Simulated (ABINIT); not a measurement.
## KF (Pm-3m): G0W0 with ABINIT, start to end

Wanted: ground state, empty states, screening and self-energy for KF (Pm-3m).

Program: ABINIT 10.8.3. Level of theory: LDA and many-body steps on it, plane waves. Results are calculated unless marked as measured.

### Step 1. The starting structure

Symmetry: Pm-3m, No. 221, cubic system. The conventional cell has a = 3.259 Å, b = 3.259 Å, c = 3.259 Å, α = 90.00°, β = 90.00°, γ = 90.00°. K has 8 F at 2.82 Å nearest. F has 8 K at 2.82 Å nearest. Farther neighbours and most contacts between anions are not listed.

The cell and positions are those that the Materials Project relaxed with its own functionals (PBE, PBE+U or r2SCAN), kept fixed. This is not the form that KF usually takes at ambient conditions.

### Step 2. Ground state

This step: ABINIT 10.8.3; DFT, LDA, plane waves, norm-conserving pseudopotentials.

The ground-state density comes first.

run.abi

```
acell 3*1.0 Angstrom
rprim 
  3.258955000000 0.000000000000 0.000000000000
  0.000000000000 3.258955000000 0.000000000000
  0.000000000000 0.000000000000 3.258955000000
ntypat 2
znucl 19 9
natom 2
typat 1 2
xred 
  0.000000000000 0.000000000000 0.000000000000
  0.500000000000 0.500000000000 0.500000000000
pp_dirpath "pseudos"
pseudos "K.upf, F.upf"
ecut 36
ngkpt 6 6 6
nshiftk 1
shiftk 0 0 0
kptopt 1
chksymbreak 0
nband 13
occopt 1
tolvrs 1e-10
nstep 60
prtwf 0
optforces 0
optstress 0
indata_prefix "in"
outdata_prefix "out"
tmpdata_prefix "tmp"
```

Launch:

```console
> OMP_NUM_THREADS=1 mpirun -n 4 abinit run.abi > log
```

Numbers of over 12 decimals in the logs are rounded to 6 here.

Log:

```text
.Version 10.8.3 of ABINIT. v10.8.2 released Aug 2026.

 Symmetries : space group Pm -3 m (#221); Bravais cP (primitive cubic)
================================================================================
 Values of the parameters that define the memory need of the present run
     intxc =       0    ionmov =       0      iscf =       7    lmnmax =       6
     lnmax =       6     mgfft =      36  mpssoang =       3    mqgrid =    3001
     natom =       2  nloc_mem =       1    nspden =       1   nspinor =       1
    nsppol =       1      nsym =      48    n1xccc =    2501    ntypat =       2
    occopt =       1   xclevel =       1
-    mband =          13        mffmem =           1         mkmem =           5
       mpw =        2428          nfft =       46656          nkpt =          20
================================================================================
  Rough estimation (10% accuracy) of disk space for files :
================================================================================

--------------------------------------------------------------------------------
------------- Echo of variables that govern the present computation ------------
--------------------------------------------------------------------------------
 -outvars: echo values of preprocessed input variables --------
            acell      1.8897261259E+00  1.8897261259E+00  1.8897261259E+00 Bohr

      chksymbreak           0
             ecut      3.60000000E+01 Hartree
-          fftalg         312

              ixc       -1012
              kpt      0.00000000E+00  0.00000000E+00  0.00000000E+00
                       1.66666667E-01  0.00000000E+00  0.00000000E+00
                       3.33333333E-01  0.00000000E+00  0.00000000E+00
                       5.00000000E-01  0.00000000E+00  0.00000000E+00
                       1.66666667E-01  1.66666667E-01  0.00000000E+00
                       3.33333333E-01  1.66666667E-01  0.00000000E+00
                       5.00000000E-01  1.66666667E-01  0.00000000E+00
                       3.33333333E-01  3.33333333E-01  0.00000000E+00
                       5.00000000E-01  3.33333333E-01  0.00000000E+00
   [... 9 further rows ...]
                       5.00000000E-01  5.00000000E-01  3.33333333E-01
                       5.00000000E-01  5.00000000E-01  5.00000000E-01
         kptrlatt        6    0    0      0    6    0      0    0    6
          kptrlen      3.69511944E+01
P           mkmem           5
            natom           2
            nband          13
            ngfft          36      36      36
             nkpt          20
            nstep          60
             nsym          48
           ntypat           2
              occ      2.000000  2.000000  2.000000  2.000000  2.000000  2.000000
                       2.000000  2.000000  0.000000  0.000000  0.000000  0.000000
                       0.000000
        optforces           0
        optstress           0
            prtwf           0
            rprim      3.2589550000E+00  0.0000000000E+00  0.0000000000E+00
[...]
spgroup         221

           tolvrs      1.00000000E-10

             xred      0.0000000000E+00  0.0000000000E+00  0.0000000000E+00
[...]
znucl       19.00000    9.00000

================================================================================

 chkinp: Checking input parameters for consistency.

================================================================================
== DATASET  1 ==================================================================
-   mpi_nproc: 4, omp_nthreads: 1 (-1 if OMP is not activated)

--- !DatasetInfo
iteration_state: {dtset: 1, }
dimensions: {natom: 2, nkpt: 20, mband: 13, nsppol: 1, nspinor: 1, nspden: 1, mpw: 2428, }
cutoff_energies: {ecut:  36.0, pawecutdg:  -1.0, }
electrons: {nelect:   1.60000000E+01, charge:   0.00000000E+00, occopt:   1.00000000E+00, tsmear:   1.00000000E-02, }

 Real(R)+Recip(G) space primitive vectors, cartesian coordinates (Bohr,Bohr^-1):
 R(1)=  6.1585324  0.0000000  0.0000000  G(1)=  0.1623763  0.0000000  0.0000000
 R(2)=  0.0000000  6.1585324  0.0000000  G(2)=  0.0000000  0.1623763  0.0000000
 R(3)=  0.0000000  0.0000000  6.1585324  G(3)=  0.0000000  0.0000000  0.1623763
 Unit cell volume ucvol=  2.3357787E+02 bohr^3
 Angles (23,13,12)=  9.00000000E+01  9.00000000E+01  9.00000000E+01 degrees

 getcut: wavevector=  0.0000  0.0000  0.0000  ngfft=  36  36  36
         ecut(hartree)=     36.000   => boxcut(ratio)=   2.16426

--- Pseudopotential description ------------------------------------------------
- K Generated using ONCVPSP code by D. R. Hamann
- 19.00000   9.00000  180309                  znucl, zion, pspdat
12 -1012 2 -1 2170                            pspcod,pspxc,lmax,lloc,mmax
     nproj     2     2     2
  pspatm : epsatm=    8.21740868
         --- l  ekb(1:nproj) -->
[...]
pspatm: atomic psp has been read  and splines computed

- F Generated using ONCVPSP code by D. R. Hamann
-  9.00000   7.00000  201202                  znucl, zion, pspdat
12 -1012 2 -1 824                             pspcod,pspxc,lmax,lloc,mmax
     nproj     2     2     1
  pspatm : epsatm=    4.94580260
         --- l  ekb(1:nproj) -->
[...]
1   -4.029087   -1.312559
             2   -2.364936
 pspatm: atomic psp has been read  and splines computed

   2.10611380E+02                                ecore*ucvol(ha*bohr**3)
--------------------------------------------------------------------------------

_setup2: Arith. and geom. avg. npw (full set) are    2412.125    2412.101

================================================================================

--- !BeginCycle
iteration_state: {dtset: 1, }
solver: {iscf: 7, nstep: 60, nline: 4, wfoptalg: 0, }
tolerances: {tolvrs: 1.00E-10, }

     iter   Etot(hartree)      deltaE(h)  residm     vres2
 ETOT  1  -54.510772180471    -5.451E+01 6.656E-02 3.481E+02
 ETOT  2  -54.499119084393     1.165E-02 1.102E-02 2.834E+02
 ETOT  3  -54.601840114980    -1.027E-01 3.822E-03 2.450E+01
 ETOT  4  -54.608085040051    -6.245E-03 7.468E-04 7.691E-02
 ETOT  5  -54.608094321271    -9.281E-06 6.770E-04 1.259E-02
 ETOT  6  -54.608097694258    -3.373E-06 3.981E-04 6.886E-04
 ETOT  7  -54.608097838667    -1.444E-07 2.994E-04 7.391E-07
 ETOT  8  -54.608097838743    -7.549E-11 3.553E-04 1.361E-07
 ETOT  9  -54.608097838766    -2.316E-11 2.493E-04 5.887E-11

 At SCF step    9       vres2   =  5.89E-11 < tolvrs=  1.00E-10 =>converged.

--- !ResultsGS
iteration_state: {dtset: 1, }
comment   : Summary of ground state results
lattice_vectors:
- [  6.1585324,   0.0000000,   0.0000000, ]
- [  0.0000000,   6.1585324,   0.0000000, ]
- [  0.0000000,   0.0000000,   6.1585324, ]
lattice_lengths: [   6.15853,    6.15853,    6.15853, ]
lattice_angles: [ 90.000,  90.000,  90.000, ] # degrees, (23, 13, 12)
lattice_volume:   2.3357787E+02
convergence: {deltae: -2.316E-11, res2:  5.887E-11, residm:  2.493E-04, diffor:  0.000E+00, }
etotal    :  -5.46080978E+01
entropy   :   0.00000000E+00
fermie    :   2.82244235E-02
cartesian_stress_tensor: null
pressure_GPa: null
xred      :
- [  0.0000E+00,   0.0000E+00,   0.0000E+00,  K]
- [  5.0000E-01,   5.0000E-01,   5.0000E-01,  F]
cartesian_forces: null
force_length_stats: {min: null, max: null, mean: null, }

 Integrated electronic density in atomic spheres:
 ------------------------------------------------
 Atom  Sphere_radius  Integrated_density
    1        2.00000          6.90430013
    2        2.00000          6.95974109
================================================================================

 ----iterations are completed or convergence reached----

 Mean square residual over all n,k,spin=   23.438E-07; max=  24.930E-05
 reduced coordinates (array xred) for    2 atoms
       0.000000000000      0.000000000000      0.000000000000
       0.500000000000      0.500000000000      0.500000000000
 rms dE/dt=  0.0000E+00; max dE/dt=  0.0000E+00; dE/dt below (all hartree)
    1       0.000000000000      0.000000000000      0.000000000000
    2       0.000000000000      0.000000000000      0.000000000000

 cartesian coordinates (angstrom) at end:
    1      0.000000     0.000000     0.000000
    2      1.629477     1.629477     1.629477
 length scales=  1.889726125908  1.889726125908  1.889726125908 bohr
              =  1.000000000000  1.000000000000  1.000000000000 angstroms
 prteigrs : about to open file out_EIG
 Fermi (or HOMO) energy (hartree) =   0.02822   Average Vxc (hartree)=  -0.36138
 Eigenvalues (hartree) for nkpt=  20  k points:
 kpt#   1, nband= 13, wtk=  0.00463, kpt=  0.0000  0.0000  0.0000 (reduced coord)
  -0.94696   -0.64940   -0.32977   -0.32977   -0.32977    0.02636    0.02636    0.02636
   0.24640    0.32642    0.32642    0.53178    0.53178
 prteigrs : prtvol=0 or 1, do not print more k-points.

--- !EnergyTerms
iteration_state     : {dtset: 1, }
comment             : Components of total free energy in Hartree
kinetic             :  2.63630953991871E+01
hartree             :  1.25953565319094E+01
xc                  : -1.16513287972713E+01
Ewald energy        : -3.81497224929785E+01
psp_core            :  9.01675234482458E-01
local_psp           : -4.62704275724916E+01
non_local_psp       :  1.60325385839648E+00
total_energy        : -5.46080978387660E+01
total_energy_eV     : -1.48596204244898E+03
band_energy         : -5.16768754494053E+00

== END DATASET(S) ==============================================================
================================================================================

 -outvars: echo values of variables after computation  --------
           etotal     -5.4608097839E+01
            nband          13
             nkpt          20
          spgroup         221
 [... the other variables as echoed above ...]

 Calculation completed.
```

It took 5 s on 4 MPI ranks of Arm Neoverse V2, shared host; peak memory 0.29 GiB; 20 s of CPU time.

Numbers from this step:

* total energy: -1485.9620 eV
* gap: 5.937 eV
* k of the valence top: 0.5, 0.5, 0
* k of the conduction bottom: 0, 0, 0
* least direct gap: 5.988 eV

The gap is indirect, with the least direct gap 0.05 eV higher.

[end of part 1 of 3]

[Paths, hosts, dates, memory and timing lines, banners, echoed tables and standing remarks are left out of the program output.]

[Logs are printed without paths, hosts, clocks, repeated set-up lines and the standing remarks that a program may print on its own settings, such as how far it seeks lower states.]

[Runs of the session that timed out or met a known fault of the program may be left out.]

[Hosts, paths, dates, database ids (printed as entryN), source tags and the programs' standing remarks are cut or masked in the printed files.]

[G0W0 gaps are taken among the corrected bands and points alone; a level outside them can change the order at an edge.]

[Where the unnamed code stands beside ABINIT at settings called matched, ABINIT's density can come from a denser mesh and the files from another edition; pairs whose starting gaps differed by over 0.03 eV were left out, so agreement reads better than it is.]
